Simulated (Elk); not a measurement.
**BAs: convergence and level of theory in optics**

Aim: to see which settings the spectrum of BAs depends on, and what each costs.

Program: Elk 11.2.3 (patched build). Level of theory: DFT, PBE, all-electron APW+lo, Dirac cores, scalar-relativistic bands, independent-particle optical response without local fields. Results are calculated unless marked as measured.

### 1. The starting structure

The structure is cubic, space group F-43m (No. 216). The conventional cell has a = 4.777 Å, b = 4.777 Å, c = 4.777 Å, α = 90.00°, β = 90.00°, γ = 90.00°. Nearest to As lie 4 B at 2.07 Å. Nearest to B lie 4 As at 2.07 Å. Farther neighbours are not listed.

### 2. Ground state

The self-consistent density comes first; it also tells whether there is a gap, which decides the occupations and the need for a Drude term.

This step: DFT, PBE, all-electron APW+lo, Dirac cores, scalar-relativistic bands, ground state (Elk 11.2.3 (patched build)).

Contents of elk.in:

```
tasks
  0
  120

xctype
  20

nempty
  14

lorbcnd
  .true.

rgkmax
  7.0

swidth
  0.0018375

maxscl
  100

epsengy
  1e-05

sppath
  './'

avec
  0.000000000000 4.513610848669 4.513610848669
  4.513610848669 0.000000000000 4.513610848669
  4.513610848669 4.513610848669 0.000000000000

atoms
  2
  'As.in'
  1
  0.750000000000 0.750000000000 0.750000000000   0.000 0.000 0.000
  'B.in'
  1
  0.000000000000 0.000000000000 0.000000000000   0.000 0.000 0.000

ngridk
  12 12 12
```

Launch:

```bash
OMP_NUM_THREADS=4 elk
```

Numbers of over 12 decimals in the logs are rounded to 6 here.

What it wrote:

```text
┌─────────────────────────┐
│ Elk code version 11.2.3 │
└─────────────────────────┘

All units are atomic (Hartree, Bohr, etc.)

┌─────────────────────────────────────────────────┐
│ Ground-state run starting from atomic densities │
└─────────────────────────────────────────────────┘

Lattice vectors :
   0.000000000       4.513610849       4.513610849
   4.513610849       0.000000000       4.513610849
   4.513610849       4.513610849       0.000000000

Reciprocal lattice vectors :
 -0.6960264761      0.6960264761      0.6960264761
[...]
species : 1 (As)
   atom 1                    :    31.14782461     (  0.4734187921E-03)
  species : 2 (B)
   atom 1                    :    3.624722898     (  0.1879674291E-03)
 total in muffin-tins        :    34.77254751
 total calculated charge     :    37.99967049
 total charge                :    38.00000000
 error                       :   0.3295094009E-03

┌──────────────────────────────┐
│ Self-consistent loop stopped │
└──────────────────────────────┘

Warning : core states of species 1 leak from the muffin-tin :   0.4734187921E-03

Warning : core states of species 2 leak from the muffin-tin :   0.1879674291E-03

Wrote STATE.OUT
[key lines of the parts left out:]
total energy                :     -2285.9474260258
```

It took 23 s on 4 threads of Arm Neoverse V1, shared host; peak memory 0.09 GiB.

This step gave:

| Quantity | Value |
| --- | --- |
| total energy | -2286 Ha |
| Fermi energy | 8.502 eV |
| DOS at the Fermi level | 1.46e-6 states/eV/cell |
| gap on the k-mesh | 1.196 eV |
| direct gap on the mesh | 3.281 eV |

There is a gap, 1.20 eV on this mesh (points off the mesh can give less), so no carriers' term is needed.

### 3. Independent particles

The spectrum is a sum over vertical transitions between filled and empty bands at the fixed density, so many empty bands are needed.

This step: DFT, PBE, all-electron APW+lo, Dirac cores, scalar-relativistic bands, independent-particle optical response without local fields (Elk 11.2.3 (patched build)).

Edit elk.in of step 2 so:

```diff
@@ -1,4 +1,6 @@
 tasks
-  0
-  120
+  121
+
+optcomp
+  1 1
 
@@ -17,9 +19,7 @@
 swidth
-  0.0018375
+  0.0036749
 
-maxscl
-  100
-
-epsengy
-  1e-05
+wplot
+  400 100 0
+  0.0 0.80849
```

Launch:

```bash
OMP_NUM_THREADS=4 elk
```

What it wrote:

```text
┌─────────────────────────────────┐
│ Elk code version 11.2.3 started │
└─────────────────────────────────┘

Info(readinput): the functional depends on the density's gradient
 muffin-tin radial points multiplied by    2.00000
 (not where nrmtscf is given)

┌────────────────────┐
│ Current task : 121 │
└────────────────────┘
Info(checkmt): changed muffin-tin radius of species 1 (As) from   2.4000 to   2.2051
Info(checkmt): changed muffin-tin radius of species 2 (B) from   1.8000 to   1.6538

Info(findsymcrys): atomic basis shift (lattice) :
  0.2500000000      0.2500000000      0.2500000000
See GEOMETRY.OUT for new atomic positions

Info(dielectric):
 dielectric tensor written to EPSILON_ij.OUT
 optical conductivity written to SIGMA_ij.OUT
 for components
  i = 1, j = 1

┌──────────────────┐
│ Elk code stopped │
└──────────────────┘
```

Wall time 2.3 s (4 threads); peak memory 0.04 GiB; 8.8 s of CPU time.

Read-outs, printed or worked out from the files:

| Property | Result |
| --- | --- |
| electronic dielectric constant ε∞, mean over x, y and z (by symmetry where fewer were run) | 10.07 |
| main peak of Im epsilon, first axis | 5.547 eV |

The Im ε, E ∥ x has structure finer than the step of the table below, so its rows give means over 0.5 eV, whole bins alone (the curve runs from 0 to 21.9 eV). Peaks (eV: height): 5.56: 42.7, 6.55: 27.2.

Values under the direct gap are tails of Lorentzian lines. Im ε, E ∥ x against photon energy; means over each step:

```
photon energy (eV)  Im ε, E ∥ x
               0.5       0.0319
               1.0       0.0683
               1.5        0.116
               2.0        0.187
               2.5        0.322
               3.0        0.849
               3.5         4.10
               4.0         9.59
               4.5         13.0
               5.0         18.2
               5.5         30.9
               6.0         15.1
               6.5         21.5
               7.0         10.8
               7.5         7.43
               8.0         5.04
               8.5         3.99
               9.0         5.08
               9.5         3.13
              10.0         2.30
              10.5         1.41
              11.0         1.60
              11.5         1.84
              12.0         1.49
              12.5         1.36
              13.0        0.966
              13.5         1.08
              14.0         1.09
              14.5        0.670
              15.0        0.734
              15.5        0.682
              16.0        0.532
              16.5        0.608
              17.0        0.458
              17.5        0.472
              18.0        0.396
              18.5        0.408
              19.0        0.427
              19.5        0.346
              20.0        0.296
              20.5        0.203
              21.0        0.231
              21.5        0.201
```

### 4. RPA with local fields

The induced potential is part of this response.

This step: DFT, PBE, all-electron APW+lo, Dirac cores, scalar-relativistic bands, RPA, optical limit (Elk 11.2.3 (patched build)).

Edit elk.in of step 3 so:

```diff
@@ -1,3 +1,9 @@
 tasks
-  121
+  320
+
+fxctype
+  1
+
+gmaxrf
+  2.2
```

Launch:

```bash
OMP_NUM_THREADS=4 elk
```

What it wrote:

```text
┌─────────────────────────────────┐
│ Elk code version 11.2.3 started │
└─────────────────────────────────┘

Info(readinput): the functional depends on the density's gradient
 muffin-tin radial points multiplied by    2.00000
 (not where nrmtscf is given)

┌────────────────────┐
│ Current task : 320 │
└────────────────────┘
Info(checkmt): changed muffin-tin radius of species 1 (As) from   2.4000 to   2.2051
Info(checkmt): changed muffin-tin radius of species 2 (B) from   1.8000 to   1.6538

Info(findsymcrys): atomic basis shift (lattice) :
  0.2500000000      0.2500000000      0.2500000000
See GEOMETRY.OUT for new atomic positions

Info(tddftlr):
 Dielectric tensor written to EPSILON_TDDFT_ij.OUT
 Inverse written to EPSINV_TDDFT_ij.OUT
 Macroscopic part written to EPSM_TDDFT_ij.OUT
 for components
  i = 1, j = 1

 Faraday angle parameters Δδ and Δβ written to FARADAY.OUT
 MOKE Kerr angle written to KERR_TDDFT.OUT
 Magnetic linear dichroism (MLD) spectrum written to MLD.OUT

 Note that the q-vector is zero and therefore the head of the
 tensor is a 3 × 3 matrix and the wings are 3 × ngrf matrices

┌──────────────────┐
│ Elk code stopped │
└──────────────────┘
```

The job ended after 2.3 min (4 threads; peak memory 0.05 GiB).

Numbers from this step:

- electronic dielectric constant ε∞, mean over x, y and z (by symmetry where fewer were run): 9.428
- main peak of Im epsilon, first axis: 5.568 eV

The runs together. Im ε against photon energy; read off at these points:

| photon energy (eV) | base run | RPA with local fields |
| --- | --- | --- |
| 0.00 | 0 | - |
| 0.50 | 0.0317 | 0.0290 |
| 1.00 | 0.0678 | 0.0620 |
| 1.50 | 0.115 | 0.105 |
| 2.00 | 0.185 | 0.169 |
| 2.50 | 0.315 | 0.287 |
| 3.00 | 0.708 | 0.647 |
| 3.50 | 3.82 | 3.50 |
| 4.00 | 9.71 | 8.86 |
| 4.50 | 14.6 | 13.3 |
| 4.84 | 19.6 | 17.1 |
| 5.00 | 14.9 | 13.1 |
| 5.50 | 40.1 | 33.8 |
| 6.00 | 13.6 | 12.9 |
| 6.50 | 24.8 | 21.4 |
| 6.60 | 25.9 | 25.5 |
| 7.00 | 10.6 | 11.2 |
| 7.50 | 8.05 | 8.07 |
| 8.00 | 5.77 | 5.61 |
| 8.50 | 3.96 | 3.71 |
| 9.00 | 6.16 | 6.21 |
| 9.50 | 3.28 | 3.37 |
| 10.00 | 2.50 | 2.63 |
| 10.50 | 1.40 | 1.42 |
| 11.00 | 1.56 | 1.43 |
| 11.50 | 1.81 | 1.85 |
| 12.00 | 1.63 | 1.66 |
| 12.50 | 1.58 | 1.63 |
| 13.00 | 0.868 | 0.828 |
| 13.50 | 1.05 | 1.05 |
| 14.00 | 1.25 | 1.23 |
| 14.50 | 0.633 | 0.673 |
| 15.00 | 0.761 | 0.755 |
| 15.50 | 0.758 | 0.829 |
| 16.00 | 0.552 | 0.555 |
| 16.50 | 0.628 | 0.662 |
| 17.00 | 0.391 | 0.419 |
| 17.50 | 0.522 | 0.489 |
| 18.00 | 0.395 | 0.400 |
| 18.50 | 0.416 | 0.402 |
| 19.00 | 0.406 | 0.410 |
| 19.50 | 0.294 | 0.364 |
| 20.00 | 0.277 | 0.362 |
| 20.50 | 0.174 | 0.217 |
| 21.00 | 0.224 | 0.276 |
| 21.50 | 0.192 | 0.307 |

ε∞ goes from 10.1 to 9.43 and the main peak goes from 5.55 to 5.57 eV, at 6.5 times the base run's time with the bands' step included (this step alone took 2.3 min, against 2.3 s).

### 5. ALDA kernel

ALDA on top of RPA lets exchange and correlation respond too.

This step: DFT, PBE, all-electron APW+lo, Dirac cores, scalar-relativistic bands, linear-response TDDFT with the ALDA kernel, optical limit (Elk 11.2.3 (patched build)).

Edit elk.in of step 4 so:

```diff
@@ -4,3 +4,3 @@
 fxctype
-  1
+  3
```

Launch:

```bash
OMP_NUM_THREADS=4 elk
```

What it wrote:

```text
┌─────────────────────────────────┐
│ Elk code version 11.2.3 started │
└─────────────────────────────────┘

Info(readinput): the functional depends on the density's gradient
 muffin-tin radial points multiplied by    2.00000
 (not where nrmtscf is given)

┌────────────────────┐
│ Current task : 320 │
└────────────────────┘
Info(checkmt): changed muffin-tin radius of species 1 (As) from   2.4000 to   2.2051
Info(checkmt): changed muffin-tin radius of species 2 (B) from   1.8000 to   1.6538

Info(findsymcrys): atomic basis shift (lattice) :
  0.2500000000      0.2500000000      0.2500000000
See GEOMETRY.OUT for new atomic positions

Info(tddftlr):
 Dielectric tensor written to EPSILON_TDDFT_ij.OUT
 Inverse written to EPSINV_TDDFT_ij.OUT
 Macroscopic part written to EPSM_TDDFT_ij.OUT
 for components
  i = 1, j = 1

 Faraday angle parameters Δδ and Δβ written to FARADAY.OUT
 MOKE Kerr angle written to KERR_TDDFT.OUT
 Magnetic linear dichroism (MLD) spectrum written to MLD.OUT

 Note that the q-vector is zero and therefore the head of the
 tensor is a 3 × 3 matrix and the wings are 3 × ngrf matrices

┌──────────────────┐
│ Elk code stopped │
└──────────────────┘
```

It took 2.3 min on 4 threads; peak memory 0.05 GiB.

Read-outs, printed or worked out from the files:

| Item | Value |
| --- | --- |
| electronic dielectric constant ε∞, mean over x, y and z (by symmetry where fewer were run) | 9.961 |
| main peak of Im epsilon, first axis | 5.541 eV |

The Im ε has structure finer than the step of the table below, so its rows give means over 0.5 eV, whole bins alone (the curve runs from 0.0550 to 21.9 eV). Peaks (eV: height): RPA with local fields 5.56: 38.6, 6.60: 25.5; ALDA kernel 5.56: 42.1, 6.55: 25.1.

The runs together. Im ε against photon energy; means over each step:

```
photon energy (eV)  RPA with local fields  ALDA kernel
               0.5                 0.0292       0.0320
               1.0                 0.0624       0.0685
               1.5                  0.106        0.116
               2.0                  0.171        0.188
               2.5                  0.294        0.325
               3.0                  0.777        0.850
               3.5                   3.76         4.12
               4.0                   8.75         9.83
               4.5                   11.7         13.5
               5.0                   15.8         18.9
               5.5                   27.8         30.8
               6.0                   14.3         14.6
               6.5                   19.8         20.1
               7.0                   11.4         10.4
               7.5                   7.50         7.01
               8.0                   5.02         4.77
               8.5                   3.75         3.77
               9.0                   5.16         4.84
               9.5                   3.28         3.02
              10.0                   2.46         2.21
              10.5                   1.42         1.33
              11.0                   1.52         1.49
              11.5                   1.84         1.76
              12.0                   1.53         1.44
              12.5                   1.39         1.30
              13.0                  0.944        0.904
              13.5                   1.08         1.04
              14.0                   1.09         1.05
              14.5                  0.697        0.653
              15.0                  0.727        0.687
              15.5                  0.706        0.665
              16.0                  0.538        0.518
              16.5                  0.634        0.596
              17.0                  0.480        0.446
              17.5                  0.453        0.434
              18.0                  0.397        0.375
              18.5                  0.384        0.376
              19.0                  0.430        0.424
              19.5                  0.418        0.382
              20.0                  0.383        0.350
              20.5                  0.264        0.240
              21.0                  0.279        0.265
              21.5                  0.304        0.277
```

Against “RPA with local fields”: ε∞ goes from 9.43 to 9.96 and the main peak goes from 5.57 to 5.54 eV, at about the same cost with the bands' step included (this step alone took 2.3 min, against 2.3 min).

### 6. The ladder

Times include the step that made the bands; memory is that of the last step alone.

Times are for 4 threads of Arm Neoverse V1, shared host. The series side by side:

```
no.                    run  electronic dielectric constant ε∞, mean over x, y and z (by symmetry where fewer were run)  main peak of Im epsilon, first axis (eV)     time  memory (GiB)
  1  independent particles                                                                                       10.07                                     5.547     25 s          0.04
  2  RPA with local fields                                                                                       9.428                                     5.568  2.7 min          0.05
  3            ALDA kernel                                                                                       9.961                                     5.541  2.7 min          0.05
```

### 7. What came out

| Quantity | Value |
| --- | --- |
| electronic dielectric constant ε∞, mean over x, y and z (by symmetry where fewer were run) (independent particles) | 10.1 |
| main peak of Im epsilon, first axis | 5.55 eV |

ε∞ moves most in “RPA with local fields” (-6 %) and “ALDA kernel, local fields included” (-1 %). On the mesh the gap is 1.20 eV and the least direct gap 3.28 eV, so on this mesh the band edges lie at different points. Across the runs of step 6 the electronic dielectric constant ε∞, mean over x, y and z (by symmetry where fewer were run) runs from 9.43 (RPA with local fields) to 10.1 (independent particles), while the wall time spans a factor of 6.5. In the base spectrum excitons and phonon-assisted transitions are missing, and so are local fields; PBE gaps are as a rule too small, which pulls the onset down and ε∞ up. The sum runs over mesh points, so small or evenly spaced maxima can still be ripples of the mesh.

[Machine, clock and banner lines and Python warnings are left out of the logs.]

[Logs are printed without paths, hosts, clocks, repeated set-up lines and the standing remarks that a program may print on its own settings, such as how far it seeks lower states.]

[Hosts, paths, dates, database ids (printed as entryN), source tags and the programs' standing remarks are cut or masked in the printed files.]
